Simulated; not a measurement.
**Sr2Nb2O7 (Cmc2_1): a band-gap study from LDA to G0W0 at the band limit**

Aim: a best estimate of the quasiparticle gap of Sr2Nb2O7 (Cmc2_1), with each correction and its cost laid out.

Calculated with an electronic-structure code; density functionals, hybrids, G0W0, plane waves, PAW.

Most raw output is cut from this account.

In doubt: masses and optical values from hybrid runs of this build are listed as unsure (step 11), which bears on the screening that GW takes from such a start.

**1. The starting structure**

Symmetry: Cmc2_1, No. 36, orthorhombic system. Conventional cell: a = 3.933 Å, b = 26.726 Å, c = 5.683 Å, α = 90.00°, β = 90.00°, γ = 90.00°. Sr has 12 O at 2.54 to 2.98 Å nearest. Nearest to Sr lie 7 O at 2.44 to 3.03 Å. Nb has 6 O at 1.83 to 2.23 Å nearest. Nb has 6 O at 1.84 to 2.19 Å nearest. O has 2 Nb at 1.95 to 2.07 Å and 2 Sr at 2.54 Å nearest. Nearest to O lie 1 Nb at 1.83 Å and 3 Sr at 2.51 to 2.65 Å. Farther neighbours and most contacts between anions are not listed.

Geometry: measured cell, ions relaxed with LDA. The runs that relaxed it are not among those shown. The default PAW set here is soft_2. Its files were made with PBE.

**2. LDA bands**

The cheap functional maps the bands first; the places of the edges decide which points the dearer methods must see.

This step: DFT, LDA, plane waves, PAW.

The input, input.yaml:

```yaml
crystal:
  lattice:
    - [1.9665, -13.363, 0.0]
    - [1.9665, 13.363, 0.0]
    - [0.0, 0.0, 5.683]
  atoms:
    - { symbol: Sr, position: [0.5521877735, 0.4478122265, 0.5350979701] }
    - { symbol: Sr, position: [0.4478122265, 0.5521877735, 0.0350979701] }
    - { symbol: Sr, position: [0.2884570159, 0.7115429841, 0.4875494494] }
    - { symbol: Sr, position: [0.7115429841, 0.2884570159, 0.9875494494] }
    - { symbol: Nb, position: [0.1606484813, 0.8393515187, 0.5150898079] }
    - { symbol: Nb, position: [0.8393515187, 0.1606484813, 0.0150898079] }
    - { symbol: Nb, position: [0.9434264842, 0.0565735158, 0.5349215033] }
    - { symbol: Nb, position: [0.0565735158, 0.9434264842, 0.0349215033] }
    - { symbol: O, position: [0.0935471133, 0.9064528867, 0.3315407553] }
    - { symbol: O, position: [0.9064528867, 0.0935471133, 0.8315407553] }
    - { symbol: O, position: [0.2020724294, 0.7979275706, 0.2582045411] }
    - { symbol: O, position: [0.7979275706, 0.2020724294, 0.7582045411] }
    - { symbol: O, position: [0.5473132226, 0.4526867774, 0.0581390819] }
    - { symbol: O, position: [0.4526867774, 0.5473132226, 0.5581390819] }
    - { symbol: O, position: [0.9940311537, 0.0059688463, 0.2826369759] }
    - { symbol: O, position: [0.0059688463, 0.9940311537, 0.7826369759] }
    - { symbol: O, position: [0.8925161746, 0.1074838254, 0.3171551388] }
    - { symbol: O, position: [0.1074838254, 0.8925161746, 0.8171551388] }
    - { symbol: O, position: [0.3501854685, 0.6498145315, 0.0412420124] }
    - { symbol: O, position: [0.6498145315, 0.3501854685, 0.5412420124] }
    - { symbol: O, position: [0.7875113644, 0.2124886356, 0.234822764] }
    - { symbol: O, position: [0.2124886356, 0.7875113644, 0.734822764] }
kpoints:
  mp_grid: { grid: [6, 6, 4] }
  band_path:
    path:
      - [[0.0, 0.0, 0.0], [-0.5, 0.5, 0.0], [-0.25541402, 0.74458598, 0.0]]
      - [[0.25541402, 0.25541402, 0.0], [0.0, 0.0, 0.0], [0.0, 0.0, 0.5], [0.25541402, 0.25541402, 0.5]]
      - [[-0.25541402, 0.74458598, 0.5], [-0.5, 0.5, 0.5], [-0.5, 0.5, 0.0]]
      - [[0.0, 0.0, 0.0], [0.0, 0.5, 0.0], [0.0, 0.5, 0.5], [0.0, 0.0, 0.5], [-0.5, 0.5, 0.5]]
    npoints: 10
hamiltonian:
  xc: lda
scf:
  occupations: { method: fermi_dirac, width: 0.02 }
  n_extra_bands: 11
output:
  eigenvalues: true
```

Started as:

```sh
$ dft run input.yaml --threads 24 --pin off --max-ram 82944MiB --backend cuda --events-out ev --progress --plain --runs-dir out --devices 1 --max-vram 78GiB
```

The job ended after 3.1 s (1 × NVIDIA GB200 (shared by 2 runs) with 24 threads of Arm Neoverse V2, shared host; peak memory 1.1 GiB; 35 s of CPU time).

This step gave:

- filled bands: 88
- gap: 2.652 eV
- valence top at: S
- conduction bottom at: Γ
- least direct gap: 2.747 eV

The gap is indirect, with the least direct gap 0.09 eV higher.

The electronic bands at the labelled points (eV, zero at the top of the highest nominally filled band):

```
     point  band 85  band 86  band 87  band 88  band 89  band 90  band 91  band 92
         Γ    -0.56    -0.47    -0.38    -0.09     2.65     2.93     3.34     3.47
   halfway    -0.57    -0.51    -0.34    -0.10     2.69     2.92     3.36     3.38
         Y    -0.56    -0.54    -0.30    -0.11     2.73     2.90     3.32     3.39
   halfway    -0.49    -0.48    -0.39    -0.07     3.45     3.46     3.67     3.79
        C0    -0.17    -0.07    -0.04    -0.01     3.54     4.20     4.50     4.54
jump to Σ0    -0.17    -0.07    -0.04    -0.01     3.54     4.20     4.50     4.54
   halfway    -0.54    -0.49    -0.46    -0.05     3.38     3.51     3.71     3.88
         Γ    -0.56    -0.47    -0.38    -0.09     2.65     2.93     3.34     3.47
   halfway    -0.68    -0.67    -0.42    -0.21     2.83     2.94     3.44     3.72
         Z    -0.69    -0.69    -0.45    -0.45     2.94     2.94     3.65     3.65
   halfway    -0.60    -0.60    -0.37    -0.37     3.63     3.63     3.94     3.94
        A0    -0.26    -0.26    -0.10    -0.10     4.31     4.31     4.61     4.61
jump to E0    -0.26    -0.26    -0.10    -0.10     4.31     4.31     4.61     4.61
   halfway    -0.60    -0.60    -0.41    -0.41     3.58     3.58     3.87     3.87
         T    -0.72    -0.72    -0.53    -0.53     2.96     2.96     3.57     3.57
   halfway    -0.66    -0.63    -0.39    -0.26     2.84     2.88     3.57     3.71
         Y    -0.56    -0.54    -0.30    -0.11     2.73     2.90     3.32     3.39
 jump to Γ    -0.56    -0.47    -0.38    -0.09     2.65     2.93     3.34     3.47
   halfway    -0.53    -0.48    -0.47    -0.05     3.38     3.49     3.68     3.85
         S    -0.18    -0.06    -0.06     0.00     3.54     4.21     4.50     4.55
   halfway    -0.29    -0.19    -0.09    -0.02     3.88     4.31     4.56     4.56
         R    -0.26    -0.26    -0.10    -0.10     4.31     4.31     4.61     4.61
   halfway    -0.60    -0.60    -0.38    -0.38     3.60     3.60     3.91     3.91
         Z    -0.69    -0.69    -0.45    -0.45     2.94     2.94     3.65     3.65
   halfway    -0.70    -0.70    -0.48    -0.48     2.95     2.95     3.61     3.61
         T    -0.72    -0.72    -0.53    -0.53     2.96     2.96     3.57     3.57
```

**3. LDA+SOC**

The many-body steps leave out spin-orbit coupling, so its effect is taken from a two-component run, with twice the bands.

This step: DFT, LDA with spin-orbit coupling, plane waves, PAW.

Edit input.yaml of step 2 so:

```diff
@@ -32,7 +32,12 @@
     path:
-      - [[0.0, 0.0, 0.0], [-0.5, 0.5, 0.0], [-0.25541402, 0.74458598, 0.0]]
-      - [[0.25541402, 0.25541402, 0.0], [0.0, 0.0, 0.0], [0.0, 0.0, 0.5], [0.25541402, 0.25541402, 0.5]]
-      - [[-0.25541402, 0.74458598, 0.5], [-0.5, 0.5, 0.5], [-0.5, 0.5, 0.0]]
-      - [[0.0, 0.0, 0.0], [0.0, 0.5, 0.0], [0.0, 0.5, 0.5], [0.0, 0.0, 0.5], [-0.5, 0.5, 0.5]]
-    npoints: 10
+      - [0.0, 0.0, 0.0]
+      - [-0.5, 0.5, 0.0]
+      - [-0.25541402, 0.74458598, 0.0]
+      - [0.25541402, 0.25541402, 0.0]
+      - [0.0, 0.0, 0.5]
+      - [0.25541402, 0.25541402, 0.5]
+      - [-0.25541402, 0.74458598, 0.5]
+      - [-0.5, 0.5, 0.5]
+      - [0.0, 0.5, 0.0]
+    npoints: 1
 hamiltonian:
@@ -40,4 +45,7 @@
 scf:
-  occupations: { method: fermi_dirac, width: 0.02 }
-  n_extra_bands: 11
+  occupations: { method: fixed }
+  n_extra_bands: 22
+magnetization:
+  noncollinear: true
+  spin_orbit: true
 output:
```

Elapsed: 5.6 s, on 1 × NVIDIA GB200 (shared by 2 runs) with 24 threads; peak memory 1.7 GiB; 68 s of CPU time.

This step gave:

* gap: 2.650 eV
* valence top at: k = (0.000, 0.500, 0.000)
* conduction bottom at: Γ
* least direct gap: 2.746 eV

The gap is that of LDA.

**4. HSE06**

HSE06 mixes in a quarter of exact exchange at short range. Exchange couples all pairs of k points, which makes a full band path dear, so levels are read on the mesh and at chosen points.

This step: DFT, HSE06, plane waves, PAW.

Edit input.yaml of step 3 so:

```diff
@@ -29,3 +29,3 @@
 kpoints:
-  mp_grid: { grid: [6, 6, 4] }
+  mp_grid: { grid: [4, 4, 4] }
   band_path:
@@ -43,9 +43,6 @@
 hamiltonian:
-  xc: lda
+  xc: hse06
 scf:
   occupations: { method: fixed }
-  n_extra_bands: 22
-magnetization:
-  noncollinear: true
-  spin_orbit: true
+  n_extra_bands: 11
 output:
```

It took 37 s on 1 × NVIDIA GB200 (shared by 2 runs) with 24 threads; peak memory 3.5 GiB.

This step gave:

- gap: 4.114 eV
- valence top at: k = (0.000, 0.500, 0.000)
- conduction bottom at: Γ
- least direct gap: 4.216 eV

The gap stands +1.46 eV against LDA.

**5. PBE0**

PBE0 differs from HSE06 by long-range exchange, so the pair shows what that tail is worth.

This step: DFT, PBE0, plane waves, PAW.

Edit input.yaml of step 4 so:

```diff
@@ -43,3 +43,3 @@
 hamiltonian:
-  xc: hse06
+  xc: pbe0
 scf:
```

The job ended after 36 s (1 × NVIDIA GB200 (shared by 2 runs) with 24 threads; peak memory 3.6 GiB).

Numbers from this step:

| Item | Value |
| --- | --- |
| gap | 4.871 eV |
| valence top at | k = (0.000, 0.500, 0.000) |
| conduction bottom at | Γ |
| least direct gap | 4.974 eV |

The gap stands +2.22 eV against LDA.

**6. Dielectric tensor**

ε∞ sets how strongly the crystal screens. Perturbation theory gives it with local fields and without a sum over empty bands.

This step: dielectric response by perturbation theory, LDA, plane waves, PAW.

Edit input.yaml of step 5 so:

```diff
@@ -29,21 +29,7 @@
 kpoints:
-  mp_grid: { grid: [4, 4, 4] }
-  band_path:
-    path:
-      - [0.0, 0.0, 0.0]
-      - [-0.5, 0.5, 0.0]
-      - [-0.25541402, 0.74458598, 0.0]
-      - [0.25541402, 0.25541402, 0.0]
-      - [0.0, 0.0, 0.5]
-      - [0.25541402, 0.25541402, 0.5]
-      - [-0.25541402, 0.74458598, 0.5]
-      - [-0.5, 0.5, 0.5]
-      - [0.0, 0.5, 0.0]
-    npoints: 1
+  mp_grid: { grid: [6, 6, 4] }
 hamiltonian:
-  xc: pbe0
+  xc: lda
 scf:
   occupations: { method: fixed }
-  n_extra_bands: 11
-output:
-  eigenvalues: true
+dielectric: {}
```

It took 36 s on 1 × NVIDIA GB200 (shared by 2 runs) with 24 threads; peak memory 9.8 GiB.

Numbers from this step:

```yaml
stated_error_of_eps_infinity: 0.027
```

One over ε∞ averages 0.21, somewhat under the quarter of exact exchange in PBE0.

High-frequency dielectric tensor:

```
5.14 0.00 0.00
0.00 4.54 0.00
0.00 0.00 4.90
```

**7. G0W0, 4×4×2 mesh, 146 empty bands, screening to 36 eV**

Now the one-shot GW correction: screening in the RPA, then the self-energy of the levels asked for.

This step: G0W0 on LDA, plane waves, PAW.

Edit input.yaml of step 6 so:

```diff
@@ -29,3 +29,3 @@
 kpoints:
-  mp_grid: { grid: [6, 6, 4] }
+  mp_grid: { grid: [4, 4, 2] }
 hamiltonian:
@@ -34,2 +34,7 @@
   occupations: { method: fixed }
-dielectric: {}
+gw:
+  n_empty_bands: 146
+  ecut_chi: 36
+  qp_bands: [v4, c4]
+  qp_kpoints: band_edges
+  screening: { model: contour_deformation }
```

It took 12 s on 1 × NVIDIA GB200 (shared by 2 runs) with 24 threads; peak memory 1.8 GiB.

Numbers from this step:

- bands summed: 234
- RPA ε∞ on this mesh (eigenvalues): 4.465, 4.975, 4.985
- plane waves in the screening matrix: 145
- G0W0 gap on the mesh: 4.669 eV
- k of the valence top: 0, -0.5, 0
- k of the conduction bottom: 0, 0, 0
- starting gap on the mesh: 2.652 eV
- least direct G0W0 gap on the computed points: 4.809 eV

The gap on the mesh goes from 2.65 eV to 4.67 eV, a correction of +2.02 eV. Between the two edge states, bare exchange in place of the xc potential would open the gap by 10.68 eV, and correlation takes back 8.66 eV.

**8. G0W0, 4×4×2 mesh, 414 empty bands, screening to 72 eV**

Another rung: the empty bands reach about as high as the screening cutoff, so the two stay in balance.

Edit input.yaml of step 7 so:

```diff
@@ -35,4 +35,4 @@
 gw:
-  n_empty_bands: 146
-  ecut_chi: 36
+  n_empty_bands: 414
+  ecut_chi: 72
   qp_bands: [v4, c4]
```

Run time: 28 s. Hardware: 1 × NVIDIA GB200 (shared by 2 runs) with 24 threads; peak memory 2.6 GiB.

Numbers from this step:

| Quantity | Value |
| --- | --- |
| bands summed | 502 |
| RPA ε∞ on this mesh (eigenvalues) | 4.438, 4.908, 4.939 |
| plane waves in the screening matrix | 407 |
| G0W0 gap on the mesh | 4.273 eV |
| k of the valence top | 0, -0.5, 0 |
| k of the conduction bottom | 0, 0, 0 |
| starting gap on the mesh | 2.652 eV |
| least direct G0W0 gap on the computed points | 4.418 eV |

Against the run with 4×4×2 mesh, 146 empty bands, screening to 36 eV, the gap moves by −0.40 eV.

**9. G0W0, 4×4×2 mesh, 891 empty bands, screening to 120 eV**

Edit input.yaml of step 8 so:

```diff
@@ -35,4 +35,4 @@
 gw:
-  n_empty_bands: 414
-  ecut_chi: 72
+  n_empty_bands: 891
+  ecut_chi: 120.0
   qp_bands: [v4, c4]
```

It took 83 s on 1 × NVIDIA GB200 (shared by 2 runs) with 24 threads; peak memory 4.4 GiB.

Numbers from this step:

- bands summed: 979
- RPA ε∞ on this mesh (eigenvalues): 4.400, 4.863, 4.890
- plane waves in the screening matrix: 887
- q-points in the mesh: 32
- G0W0 gap on the mesh: 4.253 eV
- k of the valence top: 0, -0.5, 0
- k of the conduction bottom: 0, 0, 0
- starting gap on the mesh: 2.652 eV
- Z at the valence top: 0.7369
- Z at the conduction bottom: 0.7864
- least direct G0W0 gap on the computed points: 4.392 eV

Against the run with 4×4×2 mesh, 414 empty bands, screening to 72 eV, the gap moves by −0.02 eV.

Limits: finite bands, cutoff and mesh; no spin-orbit coupling; coarse k mesh. v1 is the top filled band, c1 the lowest empty one. Levels before and after the correction, in eV, zero at the valence-band top of each column:

|  | conduction bottom | valence top |
| --- | --- | --- |
| Kohn-Sham | 2.65 | 0.00 |
| G0W0 | 4.25 | 0.00 |

```
                   level  occupation  energy (eV)
Kohn-Sham           Γ v3           2       -0.472
Kohn-Sham           Γ v2           2       -0.382
Kohn-Sham           Γ v1           2       -0.090
Kohn-Sham           Γ c1           0        2.652
Kohn-Sham           Γ c2           0        2.928
Kohn-Sham           Γ c3           0        3.335
Kohn-Sham  (0 -0.5 0) v3           2       -0.057
Kohn-Sham  (0 -0.5 0) v2           2       -0.052
Kohn-Sham  (0 -0.5 0) v1           2        0.000
Kohn-Sham  (0 -0.5 0) c1           0        3.542
Kohn-Sham  (0 -0.5 0) c2           0        4.206
Kohn-Sham  (0 -0.5 0) c3           0        4.494
     G0W0           Γ v3           2       -0.530
     G0W0           Γ v2           2       -0.476
     G0W0           Γ v1           2       -0.139
     G0W0           Γ c1           0        4.253
     G0W0           Γ c2           0        4.525
     G0W0           Γ c3           0        4.973
     G0W0  (0 -0.5 0) v3           2       -0.059
     G0W0  (0 -0.5 0) v2           2       -0.094
     G0W0  (0 -0.5 0) v1           2        0.000
     G0W0  (0 -0.5 0) c1           0        5.209
     G0W0  (0 -0.5 0) c2           0        5.935
     G0W0  (0 -0.5 0) c3           0        6.196
```

The parts of the quasiparticle energy at the two band edges (eV; QP = start + Σx + Σc − Vxc):

| run | edge | start | Σx | Σc | Vxc | Z | QP |
| --- | --- | --- | --- | --- | --- | --- | --- |
| 234 bands | valence top | 8.14 | -25.92 | 4.83 | -21.05 | 0.75 | 8.10 |
| 234 bands | conduction bottom | 10.79 | -13.35 | -3.83 | -19.15 | 0.80 | 12.77 |
| 502 bands | valence top | 8.14 | -25.92 | 4.78 | -21.05 | 0.74 | 8.05 |
| 502 bands | conduction bottom | 10.79 | -13.35 | -4.27 | -19.15 | 0.79 | 12.32 |
| 979 bands | valence top | 8.14 | -25.92 | 4.54 | -21.05 | 0.74 | 7.80 |
| 979 bands | conduction bottom | 10.79 | -13.35 | -4.54 | -19.15 | 0.79 | 12.06 |

**10. G0W0@LDA, 2×2×2 mesh, 414 empty bands, screening to 72 eV**

A second mesh at equal bands and cutoff isolates the sampling error. Bands and cutoff differ from the step before, so it is read against an earlier run that matches them.

Edit input.yaml of step 9 so:

```diff
@@ -29,3 +29,3 @@
 kpoints:
-  mp_grid: { grid: [4, 4, 2] }
+  mp_grid: { grid: [2, 2, 2] }
 hamiltonian:
@@ -35,4 +35,4 @@
 gw:
-  n_empty_bands: 891
-  ecut_chi: 120.0
+  n_empty_bands: 414
+  ecut_chi: 72
   qp_bands: [v4, c4]
```

The job ended after 6.7 s (1 × NVIDIA GB200 (shared by 2 runs) with 24 threads; peak memory 1.8 GiB).

Numbers from this step:

```yaml
bands_summed: 502
rpa_eps_infinity_on_this_mesh_eigenvalues: 4.435, 4.746, 4.947
plane_waves_in_the_screening_matrix: 407
g0w0_gap_on_the_mesh: 4.304 eV
k_of_the_valence_top: 0, -0.5, 0
k_of_the_conduction_bottom: 0, 0, 0
starting_gap_on_the_mesh: 2.648 eV
least_direct_g0w0_gap_on_the_computed_points: 4.425 eV
```

Against the run with 4×4×2 mesh, 414 empty bands, screening to 72 eV, the gap moves by +0.03 eV.

**11. G0W0@HSE06, 4×4×2 mesh, 414 empty bands, screening to 72 eV**

One-shot GW remembers its start. Another functional's orbitals and levels show by how much.

This step: G0W0 on HSE06, plane waves, PAW.

Edit input.yaml of step 10 so:

```diff
@@ -29,5 +29,5 @@
 kpoints:
-  mp_grid: { grid: [2, 2, 2] }
+  mp_grid: { grid: [4, 4, 2] }
 hamiltonian:
-  xc: lda
+  xc: hse06
 scf:
```

The job ended after 82 s (1 × NVIDIA GB200 (shared by 2 runs) with 24 threads; peak memory 4.1 GiB).

Numbers from this step:

```yaml
bands_summed: 502
rpa_eps_infinity_on_this_mesh_eigenvalues: 3.519, 3.780, 3.803
plane_waves_in_the_screening_matrix: 407
g0w0_gap_on_the_mesh: 4.693 eV
k_of_the_valence_top: 0, -0.5, 0
k_of_the_conduction_bottom: 0, 0, 0
starting_gap_on_the_mesh: 4.113 eV
least_direct_g0w0_gap_on_the_computed_points: 4.848 eV
```

Against the run with 4×4×2 mesh, 414 empty bands, screening to 72 eV on LDA, the gap moves by +0.42 eV, while the start moved by +1.46 eV.

**12. G0W0@LDA, 4×4×2 mesh, 414 empty bands, screening to 72 eV, plasmon pole**

A plasmon pole stands in for the full frequency dependence of the screening; this run shows what that costs in accuracy.

This step: G0W0 on LDA, plane waves, PAW.

Edit input.yaml of step 11 so:

```diff
@@ -31,3 +31,3 @@
 hamiltonian:
-  xc: hse06
+  xc: lda
 scf:
@@ -39,2 +39,2 @@
   qp_kpoints: band_edges
-  screening: { model: contour_deformation }
+  screening: { model: godby_needs }
```

It took 34 s on 1 × NVIDIA GB200 (shared by 2 runs) with 24 threads; peak memory 3.3 GiB; 5.1 min of CPU time.

This step gave:

```
bands summed                                 : 502
plasmon-pole fit frequency                   : 28.50 eV
RPA ε∞ on this mesh (eigenvalues)            : 4.438, 4.908, 4.939
plane waves in the screening matrix          : 407
G0W0 gap on the mesh                         : 4.309 eV
k of the valence top                         : 0, -0.5, 0
k of the conduction bottom                   : 0, 0, 0
starting gap on the mesh                     : 2.652 eV
least direct G0W0 gap on the computed points : 4.464 eV
```

Against the run with 4×4×2 mesh, 414 empty bands, screening to 72 eV, the gap moves by +0.04 eV.

[end of part 1 of 2]

[Paths, hosts, dates, memory and timing lines, banners, echoed tables and standing remarks are left out of the program output.]

[Logs are printed without paths, hosts, clocks, repeated set-up lines and the standing remarks that a program may print on its own settings, such as how far it seeks lower states.]

[Runs of the session that timed out or met a known fault of the program may be left out.]

[Cells called generated may have been cut or substituted from an entry of the Crystallography Open Database or the Materials Project.]

[Hosts, paths, dates, database ids (printed as entryN), source tags and the programs' standing remarks are cut or masked in the printed files.]
